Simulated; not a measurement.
# Cs2CuCl4: the spin model worked by hand

Task: from a short table of exchange couplings for Cs2CuCl4, derive the molecular field and what follows from it.

Main program and level: unnamed code; PBEsol with U = 6 eV on Cu d; plane-wave spin-polarised DFT, collinear, default PAW files, exchange couplings from one run's states.

Experimental background.

“Tetragonal mixed system Cs2CuCl4-xBrx complemented by the tetragonal phase realisation of Cs2CuCl4” (2020, arxiv:2002.11202) quotes from earlier work for Cs2CuCl4, orthorhombic (literature value): ordering temperature (Neel temperature) 0.62 K [literature value cited in the introduction].

In doubt: couplings from runs with rigid moments are approximate, which bears on exchange couplings and what follows from them.

### 1. Starting point

Symmetry: Pnma, No. 62, orthorhombic system. The conventional cell has a = 9.719 Å, b = 7.658 Å, c = 12.358 Å, α = 90.00°, β = 90.00°, γ = 90.00°. Nearest to Cs lie 9 Cl at 3.41 to 3.92 Å and 1 Cu at 3.85 Å. Cs has 11 Cl at 3.61 to 3.94 Å and 1 Cu at 3.89 Å nearest. Nearest to Cu lie 4 Cl at 2.17 to 2.25 Å. Nearest to Cl lie 1 Cu at 2.18 Å and 5 Cs at 3.41 to 3.86 Å. Cl has 1 Cu at 2.17 Å and 5 Cs at 3.49 to 3.94 Å nearest. Nearest to Cl lie 1 Cu at 2.25 Å and 5 Cs at 3.46 to 3.92 Å. Farther neighbours and most contacts between anions are not listed.

### 2. What the run gave

input.yaml reads:

```yaml
crystal:
  lattice:
    - [9.719, 0.0, 0.0]
    - [0.0, 7.658, 0.0]
    - [0.0, 0.0, 12.358]
  atoms:
    - { symbol: Cs, position: [0.9935, 0.75, 0.3263] }
    - { symbol: Cs, position: [0.5065, 0.25, 0.8263] }
    - { symbol: Cs, position: [0.4935, 0.75, 0.1737] }
    - { symbol: Cs, position: [0.0065, 0.25, 0.6737] }
    - { symbol: Cs, position: [0.1317, 0.25, 0.1018] }
    - { symbol: Cs, position: [0.3683, 0.75, 0.6018] }
    - { symbol: Cs, position: [0.6317, 0.25, 0.3982] }
    - { symbol: Cs, position: [0.8683, 0.75, 0.8982] }
    - { symbol: Cu, position: [0.232, 0.25, 0.4178], spin: 0.5 }
    - { symbol: Cu, position: [0.268, 0.75, 0.9178], spin: -0.5 }
    - { symbol: Cu, position: [0.732, 0.25, 0.0822], spin: 0.5 }
    - { symbol: Cu, position: [0.768, 0.75, 0.5822], spin: -0.5 }
    - { symbol: Cl, position: [0.334, 0.25, 0.5745] }
    - { symbol: Cl, position: [0.166, 0.75, 0.0745] }
    - { symbol: Cl, position: [0.834, 0.25, 0.9255] }
    - { symbol: Cl, position: [0.666, 0.75, 0.4255] }
    - { symbol: Cl, position: [0.294, 0.0, 0.35] }
    - { symbol: Cl, position: [0.206, 0.0, 0.85] }
    - { symbol: Cl, position: [0.794, 0.5, 0.15] }
    - { symbol: Cl, position: [0.706, 0.5, 0.65] }
    - { symbol: Cl, position: [0.706, 0.0, 0.65] }
    - { symbol: Cl, position: [0.794, 0.0, 0.15] }
    - { symbol: Cl, position: [0.206, 0.5, 0.85] }
    - { symbol: Cl, position: [0.294, 0.5, 0.35] }
    - { symbol: Cl, position: [0.003, 0.25, 0.3935] }
    - { symbol: Cl, position: [0.497, 0.75, 0.8935] }
    - { symbol: Cl, position: [0.503, 0.25, 0.1065] }
    - { symbol: Cl, position: [0.997, 0.75, 0.6065] }
magnetization:
  spin_polarized: true
kpoints:
  mp_grid: { grid: [4, 4, 4] }
  band_path:
    path:
      - [0.0, 0.0, 0.0]
      - [0.5, 0.0, 0.0]
      - [0.5, 0.5, 0.0]
      - [0.0, 0.0, 0.0]
      - [0.0, 0.0, 0.5]
      - [0.5, 0.5, 0.5]
      - [0.0, 0.5, 0.0]
    npoints: 11
hamiltonian:
  xc: pbesol
  hubbard:
    sites: [{ species: Cu, l: d, u_eff: 6.0, starting_ns: occupation_matrices }]
scf:
  occupations: { method: fermi_dirac, width: 0.1 }
  lower_state_search: "off"
output:
  write_bands: true
  eigenstates:
    nscf_kmesh: { grid: [4, 6, 4] }
    top_band: c260
    exchange_couplings: { magnetic: [{ species: Cu }] }
checkpoint:
  read: ground.run
```

Launch:

```
$ dft run input.yaml --threads 32 --pin off --max-ram 92160MiB --backend cuda --events-out ev --progress --plain --runs-dir out --max-vram 78GiB
```

Numbers of over 12 decimals in the logs are rounded to 6 here.

Log:

```text
[...]
k-point 26 ↓: bands = ["-108.7205", "-108.7205", "-108.1119", "-108.1119", "-66.5972", "-66.5972", "-66.5593", "-66.5593", "-65.8195", "-65.8195", "-65.8067", "-65.8067", "-65.5712", "-65.5712", "-65.3321", "-65.3321", "-17.2059", "-17.2059", "-17.2051", "-17.2051", "-16.9153", "-16.9153", "-16.9132", "-16.9132", "-11.3057", "-11.3057", "-11.1884", "-11.1884", "-11.0112", "-11.0112", "-11.0082", "-11.0082", "-10.88 [...]
Occupation matrices written to <dir>
[key lines of the parts left out:]
SCF converged after 17 iterations
```

The job ended after 2.3 min (1 × NVIDIA GB200 with 32 threads of Arm Neoverse V2, shared host; peak memory 14 GiB).

This run about the antiferromagnetic state, at constrained moments, gave the couplings below. The convention is E = −Σ J_ij e_i·e_j over ordered pairs of unit vectors, so every pair counts twice and J > 0 favours parallel moments. The Cu atoms that carry the moments see the same couplings, so one of them stands for all; s is +1 for neighbours whose moment is parallel in this state and −1 for opposed ones.

```tsv
distance (Å)	neighbours z	s	J (meV)
6.26	2	-1	-0.0162
6.39	2	+1	0.00372
6.78	2	-1	0.00891
7.28	4	-1	-0.162
7.66	2	+1	-0.022
9.54	2	+1	0.00762
9.72	2	+1	0.00309
9.97	4	+1	0.00733
```

Shells beyond 9.97 Å are left out: from this cut on the running sum stays, over the next shells, within 2.5 % of the sum out to 11.9 Å, so closeness to the program's value is partly built in; the exercise shows the formula.

### 3. The molecular field

In mean field each spin sees h = 2 J₀ m along its own direction, with J₀ = Σ z s J (the 2 comes from counting each pair twice). For classical unit spins m = coth x − 1/x with x = h/k_BT, which is x/3 for small x, so order sets in at k_BT = 2 J₀/3.

| distance (Å) | z × s × J | term (meV) | running J₀ (meV) | 2 J₀/3k_B (K) |
| --- | --- | --- | --- | --- |
| 6.26 | 2 × (-1) × (-0.0162) | 0.0324 | 0.0324 | 0.251 |
| 6.39 | 2 × (+1) × (0.00372) | 0.00744 | 0.0398 | 0.308 |
| 6.78 | 2 × (-1) × (0.00891) | -0.0178 | 0.0220 | 0.170 |
| 7.28 | 4 × (-1) × (-0.162) | 0.648 | 0.670 | 5.18 |
| 7.66 | 2 × (+1) × (-0.022) | -0.044 | 0.626 | 4.84 |
| 9.54 | 2 × (+1) × (0.00762) | 0.0152 | 0.641 | 4.96 |
| 9.72 | 2 × (+1) × (0.00309) | 0.00618 | 0.647 | 5.01 |
| 9.97 | 4 × (+1) × (0.00733) | 0.0293 | 0.677 | 5.24 |

With k_B = 0.08617 meV/K: T = 2 × 0.6768 / (3 × 0.08617) = 5.24 K. The program, summing all shells, gives 5.27 K.

### 4. Energies of other orders

The energy of a collinear order is −Σ z s J a spin, with the signs s of that order. Summed by program over every pair out to 11.9 Å, against the free energies of self-consistent runs at a smearing of 0.1 eV (meV a magnetic atom, above «antiferro +−+−»; q in fractions of the reciprocal vectors of the smallest cell):

| typed order | from the couplings | self-consistent | largest moment (μB) |
| --- | --- | --- | --- |
| antiferro +−−+ | 0.133 | 0.115 | 0.47 |
| ferri +++− | 0.714 | 0.704 | 0.48 |
| ferro ++++ | 1.32 | 1.31 | 0.48 |
| antiferro ++−− | 1.40 | 1.40 | 0.48 |

### 5. Summary of results

| Item | Value |
| --- | --- |
| J₀ from the table | 0.677 meV |
| mean-field temperature by hand | 5.24 K |
| mean-field temperature of the program | 5.27 K |

The table gives J₀ = 0.677 meV and a mean-field temperature of 5.24 K, 0.73 % from the program's value. Summed by distance, the neighbours at 7.28 Å support the order most, with 0.648 meV. The negative terms, 2 of 8, work against the order and lower J₀ by 0.0618 meV together. The couplings miss the energies of the other orders by up to 16 %; leaving out the last 1 Å of pairs moves the sums by under 0.01 meV. Fluctuations lower the estimate: 3.16 K by Tyablikov, against 5.27 K in mean field. Possible causes of the miss against experiment: the U used is a customary value.

**Limits.** The temperatures are classical; the common factor (S+1)/S = 3 would raise each of them and widen every miss. In sibling runs with other settings (the kind of rotation; 1 of 1 at rigid moments) this order has 4.57 K in mean field. This exercise is set only for crystals whose listed pairs give the program's mean-field value within 4 %, so that agreement is no test of the method. Temperatures are for classical spins of fixed length. The cell is a database entry; whether it is the phase that this substance takes at low temperature was not checked, so the results belong to this structure alone. The program's own search for lower states was off in the run that this rests on.

Calculation against experiment:

```
                quantity  measured  mean field, by hand       Tyablikov
ordering temperature (K)      0.62       5.2 (+744.5 %)  3.2 (+409.7 %)
```

Measured values from arxiv:2002.11202 (2020).

**Verdict.** For the ordering temperature, of the levels listed nearest comes Tyablikov (+409.7 %) and farthest mean field, by hand (+744.5 %). No cell relaxation is part of this session.

[Logs and program files are shortened in this print: banners, set-up blocks, solver, clock and traceback lines can be left out without a mark of their own.]

[Logs are printed without paths, hosts, clocks, repeated set-up lines and the standing remarks that a program may print on its own settings, such as how far it seeks lower states.]

[Hosts, paths, dates, database ids (printed as entryN), source tags and the programs' standing remarks are cut or masked in the printed files.]

[Where a cell is said to come from a database of computed structures, the database is the Materials Project.]
